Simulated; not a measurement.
**ZnO (zincite): second-harmonic generation and kin**

Aim: the second-order susceptibility of ZnO (zincite), which has no centre of inversion.

Main program and level: unnamed code; DFT, PBE, plane-wave PAW, default files, scalar-relativistic, independent-particle optical response without local fields.

### Step 1. The structure

Symmetry: P6_3mc, No. 186, hexagonal system. The conventional cell has a = 3.249 Å, b = 3.249 Å, c = 5.206 Å, α = 90.00°, β = 90.00°, γ = 120.00°. Nearest to Zn lie 4 O at 1.97 to 1.98 Å. Nearest to O lie 4 Zn at 1.97 to 1.98 Å. Farther neighbours and most contacts between anions are not listed.

### Step 2. Ground state and bands

First the ground state: is it a metal or has it a gap?

This step: DFT, PBE, plane-wave PAW, default files, scalar-relativistic, ground state.

input.yaml

```yaml
crystal:
  lattice:
    - [3.249308, 0.0, 0.0]
    - [-1.624654, 2.8139832727, 0.0]
    - [0.0, 0.0, 5.205709]
  atoms:
    - { symbol: Zn, position: [0.6666666667, 0.3333333333, 0.0] }
    - { symbol: Zn, position: [0.3333333333, 0.6666666667, 0.5] }
    - { symbol: O, position: [0.3333333333, 0.6666666667, 0.87901] }
    - { symbol: O, position: [0.6666666667, 0.3333333333, 0.37901] }
kpoints:
  mp_grid: { grid: [8, 8, 5] }
  band_path:
    path:
      - [[0.0, 0.0, 0.0], [0.5, 0.0, 0.0], [0.33333333, 0.33333333, 0.0], [0.0, 0.0, 0.0], [0.0, 0.0, 0.5], [0.5, 0.0, 0.5], [0.33333333, 0.33333333, 0.5], [0.0, 0.0, 0.5]]
      - [[0.5, 0.0, 0.5], [0.5, 0.0, 0.0]]
      - [[0.33333333, 0.33333333, 0.0], [0.33333333, 0.33333333, 0.5]]
    npoints: 7
scf:
  occupations: { method: fermi_dirac, width: 0.05 }
  n_extra_bands: 8
hamiltonian:
  xc: pbe
  pseudopotentials: { kind: paw }
output:
  forces: true
  stress: true
  populations: true
  write_bands: true
  write_density: true
  write_potential: true
  elf: true
  volumetric_format: npy
```

Command:

```sh
dft run input.yaml --threads 4 --pin off --max-ram 8192MiB --backend cpu --events-out ev --progress --plain --runs-dir out
```

Numbers of over 12 decimals in the logs are rounded to 6 here.

The program printed:

```text
[...]
Crystal: 4 atoms, lattice volume = 47.598 Å³
Basis set: ecut = 420 eV, 941 PW (Γ), exchange–correlation on 48×48×72 points (8 copies of the dense FFT grid, shifted against one another)
Bands: 26, of which v1, the nominal top of the filled ones, is band 18 counted from 1 (17 counted from 0)
[...]
Space group: P63mc (ITA 186), of the structure as read, at distance tolerance 3.6e-5 Å
k-points: 30 of 320 (time reversal used)
[...]
preconditioner: auto → Resta (q_TF=auto, 2.604 Å⁻¹)  ε∞=5.4  [insulator: Δε(μ)=0.806 eV  Ē_g=15.321 eV  σ=0.050 eV  W_gap=1.00  n_scr=22 (ndim 8)  ℏωp=32.3 eV  f_vac=0.035  D(μ)=0.00/eV (n_scr^D=0)  ε∞_Penn≈5.4]
[...]
SCF 1 converged in 6 iterations: F = -7773.666130 eV  dr2 = 2.65e-8
[...]
SCF converged after 6 iterations
Free energy (F): -7773.666130 eV
[...]
Fermi energy:    7.660552 eV
[...]
```

It took 2.5 s on 4 threads of Arm Neoverse V2, shared host; peak memory 0.37 GiB; 7.8 s of CPU time.

Numbers from this step:

* free energy: -7773.6661 eV
* Fermi energy: 7.661 eV
* gap by band count: 0.8044 eV
* electrons: 36
* symmetry operations: 12
* pressure: 4.914 GPa
* volume: 47.60 Å³
* gap on the path: 0.8044 eV
* least direct gap on the path: 0.8044 eV

There is a gap, 0.80 eV on the path. The cell is left with a pressure of 4.9 GPa and forces up to 0.07 eV/Å, as it stands unrelaxed at this level.

### Step 3. Spectrum

The spectrum is a sum over vertical transitions between filled and empty bands at the fixed density, so many empty bands are needed.

This step: DFT, PBE, plane-wave PAW, default files, scalar-relativistic, independent-particle optical response without local fields.

input.yaml, the sections that differ from step 2:

```yaml
kpoints:
  mp_grid: { grid: [8, 8, 5] }
scf:
  occupations: { method: fixed }
output:
  optics:
    e_range: [0, 20]
    de: 0.05
    sigma: 0.1
    nscf_kmesh: { grid: [12, 12, 6] }
    bands: { spectra_wanted_up_to: 20 }
# crystal, hamiltonian: as in step 2
```

The program printed:

```text
[...]
Crystal: 4 atoms, lattice volume = 47.598 Å³
Basis set: ecut = 420 eV, 941 PW (Γ)
Bands: 22, of which v1, the nominal top of the filled ones, is band 18 counted from 1 (17 counted from 0)
Symmetry: 12 space group operations
[...]
k-points: 30 of 320 (time reversal used)
[...]
SCF iter   1: F=—  HF=-7773.665020 eV  |F-HF|=—  |Δ(HF+E_count)|=         —  Δρ=6.65e-4  dr2=6.44e-5  ethr=1.77e-3  ⟨swp⟩=5.2  Hψ=2698  notcnv=0  defer=54
[...]
SCF iter   9: F=-7773.666217 eV  HF=-7773.666217 eV  |F-HF|=5.46e-12  |Δ(HF+E_count)|=  1.82e-10  Δρ=1.08e-7  dr2=4.67e-12  ethr=1.00e-12  ⟨swp⟩=3.3  Hψ=2724  notcnv=0
SCF 1 converged in 9 iterations: F = -7773.666217 eV  dr2 = 4.67e-12
[...]
NSCF: frozen V_eff on 76 k-points
output.optics: what the bands over the 44 summed would add to eps1, eps2 and the energy-loss function is held between a lower and an upper bound (8 Lanczos steps). eps1, eps2 and their loss function (loss_summed_bands) are given on every row as the summed bands alone make them. Along an axis, on a row where the two bounds hold the loss function to about 1 % of the greater of itself and 0.5 % of |1/eps|, its cell (loss_completed) is given, with the completed eps1 and eps2 that it is formed of (a cell that is left empty reads nan in the table and null in the record). The two bounds hold it so along every axis on all 401 rows up to 20.000 eV. [rest of the remark cut]
SCF converged after 9 iterations
Free energy (F): -7773.666217 eV
[...]
Internal energy: -7773.666217 eV  (E = F + TS)
E sigma→0 (E₀):  -7773.666217 eV
Fermi energy:    7.222036 eV
[...]
--- Band table (eV; the first three rows and the last of 30) ---
  k-point 0: bands = [... 14 lower, 6.4118, 7.1495, 7.2220, 7.2220, 8.0265, 12.4529, 15.4879, 20.0995]
  k-point 1: bands = [... 14 lower, 6.4907, 6.4907, 7.1461, 7.1461, 8.8641, 12.1202, 15.7890, 20.0908]
  k-point 2: bands = [... 14 lower, 6.6962, 6.6962, 6.9467, 6.9467, 10.0895, 11.2530, 16.6823, 18.1723]
  k-point 29: bands = [... 14 lower, 4.4222, 4.9905, 5.8291, 6.0236, 14.3139, 14.6606, 15.4611, 15.9029]
```

It took 42 s on 4 threads; peak memory 0.96 GiB.

Reading the cycles: dr2 is the Hartree energy of the density residual (eV), the measure of convergence; HF is the Harris–Foulkes estimate of the energy, which meets the free energy F at convergence.

Numbers from this step:

| Item | Value |
| --- | --- |
| electronic dielectric constant ε∞, mean over x, y and z (by symmetry where fewer were run) | 5.203 |
| absorption onset, first axis (α over 10⁴ cm⁻¹, or the direct gap if that lies higher) | 0.8340 eV |
| main peak of Im epsilon, first axis | 10.18 eV |
| photocurrent from vertical transitions in a film 500 nm thick on a perfect mirror (two passes), AM1.5G, no front reflection, all carriers collected | 52.60 mA/cm² |
| least direct gap on the mesh | 0.8044 eV |
| bands summed | 44 |
| spectra valid up to | 31.87 eV |
| program's estimate of the k-sum error in Im epsilon | 0.03 % |
| electrons in the f-sum | 14.77 |

The Im ε has structure finer than the step of the table below, so its rows give means over 0.5 eV, whole bins alone (the curve runs from 0 to 20 eV). Peaks (eV: height): E ∥ x or y 6.60: 2.92, 10.20: 5.14, 11.95: 4.25, 12.60: 4.52; E ∥ z 6.65: 3.38, 9.00: 3.09, 10.80: 5.17, 12.05: 5.21.

Im ε against photon energy; means over each step:

| photon energy (eV) | E ∥ x or y | E ∥ z |
| --- | --- | --- |
| 0.5 | 0.0128 | 0.00160 |
| 1.0 | 1.17 | 0.944 |
| 1.5 | 1.65 | 1.72 |
| 2.0 | 1.58 | 1.73 |
| 2.5 | 1.48 | 1.65 |
| 3.0 | 1.40 | 1.58 |
| 3.5 | 1.36 | 1.52 |
| 4.0 | 1.36 | 1.50 |
| 4.5 | 1.41 | 1.51 |
| 5.0 | 1.51 | 1.57 |
| 5.5 | 1.70 | 1.71 |
| 6.0 | 2.11 | 2.01 |
| 6.5 | 2.70 | 2.88 |
| 7.0 | 2.65 | 3.00 |
| 7.5 | 2.47 | 2.53 |
| 8.0 | 2.19 | 2.34 |
| 8.5 | 2.14 | 2.48 |
| 9.0 | 2.52 | 3.01 |
| 9.5 | 3.19 | 2.70 |
| 10.0 | 4.59 | 2.45 |
| 10.5 | 4.81 | 3.54 |
| 11.0 | 4.43 | 3.92 |
| 11.5 | 3.31 | 3.14 |
| 12.0 | 3.82 | 4.73 |
| 12.5 | 3.74 | 4.79 |
| 13.0 | 3.40 | 4.29 |
| 13.5 | 3.42 | 3.89 |
| 14.0 | 3.35 | 3.68 |
| 14.5 | 2.53 | 2.09 |
| 15.0 | 1.72 | 1.47 |
| 15.5 | 1.29 | 1.12 |
| 16.0 | 1.25 | 1.29 |
| 16.5 | 1.06 | 1.25 |
| 17.0 | 0.978 | 1.10 |
| 17.5 | 0.991 | 0.991 |
| 18.0 | 0.963 | 0.963 |
| 18.5 | 0.945 | 0.979 |
| 19.0 | 0.657 | 0.674 |
| 19.5 | 0.517 | 0.499 |

### Step 4. Second-order susceptibility

The static χ(2) follows from first-order wave functions by the 2n+1 theorem, local fields included.

This step: DFT, PBE, plane-wave PAW, default files, scalar-relativistic, static second-order response by perturbation theory.

input.yaml, as its differences from that of step 3:

```diff
@@ -17,8 +17,3 @@
   pseudopotentials: { kind: paw }
-output:
-  optics:
-    e_range: [0, 20]
-    de: 0.05
-    sigma: 0.1
-    nscf_kmesh: { grid: [12, 12, 6] }
-    bands: { spectra_wanted_up_to: 20 }
+dielectric:
+  raman: true
```

The program printed:

```text
[...]
Crystal: 4 atoms, lattice volume = 47.598 Å³
Basis set: ecut = 420 eV, 941 PW (Γ), exchange–correlation on 48×48×72 points (8 copies of the dense FFT grid, shifted against one another)
Bands: 22, of which v1, the nominal top of the filled ones, is band 18 counted from 1 (17 counted from 0)
[...]
k-points: 93 of 320 (irreducible under 2 space group operations, time reversal used)
[...]
SCF 1 converged in 9 iterations: F = -7773.666129 eV  dr2 = 8.12e-12
[...]
DFPT response loops at Γ: preconditioner auto → Resta (q_TF=auto, 2.604 Å⁻¹)  ε∞=8.6 (no band partly filled); β = 1.00, the filter's whole step (`scf.mixing.beta` (0.50) is not read by the response loops at its default; to damp them type it under 1.00, their step now; it binds the ground state too); Broyden in place of MSR1
[...]
Bands: 19, of which v1, the nominal top of the filled ones, is band 18 counted from 1 (17 counted from 0)
k-points: 224
[...]
SCF 1 converged in 7 iterations: F = -7773.669507 eV  dr2 = 6.34e-11
[...]
SCF converged after 9 iterations
Free energy (F): -7773.666129 eV
[...]
Fermi energy:    7.222057 eV
[...]
ε∞ (high-frequency dielectric tensor):
[...]
solved inside a basis spanned on kpoints, on 14×14×8 k-points transformed towards the longest dipole: ε∞ is read to err by 1.8e-2, Z* by 1.4e-2 e (field_mesh: kpoints solves on kpoints); Z* is corrected for what the basis lacks
[...]
```

Wall time 6.9 min (4 threads); peak memory 2.5 GiB.

Read-outs, printed or worked out from the files:

* largest chi(2) component at low energy: 99.61 pm/V

Static second-order susceptibility; symmetry ties some of these components together. Chi2, by row:

| component | χ(2) (pm/V) | d (pm/V) |
| --- | --- | --- |
| xxz | 41.19 | 20.59 |
| yyz | 41.19 | 20.59 |
| zzz | -99.61 | -49.8 |

### Step 5. Summary of results

| Item | Value |
| --- | --- |
| gap on the path | 0.804 eV |
| least direct gap on the path | 0.804 eV |
| electronic dielectric constant ε∞, mean over x, y and z (by symmetry where fewer were run) (independent particles) | 5.20 |
| absorption onset, first axis (α over 10⁴ cm⁻¹, or the direct gap if that lies higher) | 0.834 eV |
| main peak of Im epsilon, first axis | 10.2 eV |
| photocurrent from vertical transitions in a film 500 nm thick on a perfect mirror (two passes), AM1.5G, no front reflection, all carriers collected | 52.6 mA/cm² |
| largest chi(2) component at low energy (second-order susceptibility) | 99.6 pm/V |

In words: The largest component at low energy is 99.6 pm/V. In the base spectrum excitons and phonon-assisted transitions are missing, and so are local fields; PBE gaps are as a rule too small, which pulls the onset down and ε∞ up. In the base run ε includes the program's bounded estimate of what the bands above those summed add.

[Logs are printed without paths, hosts, clocks, repeated set-up lines and the standing remarks that a program may print on its own settings, such as how far it seeks lower states.]

[Hosts, paths, dates, database ids (printed as entryN), source tags and the programs' standing remarks are cut or masked in the printed files.]
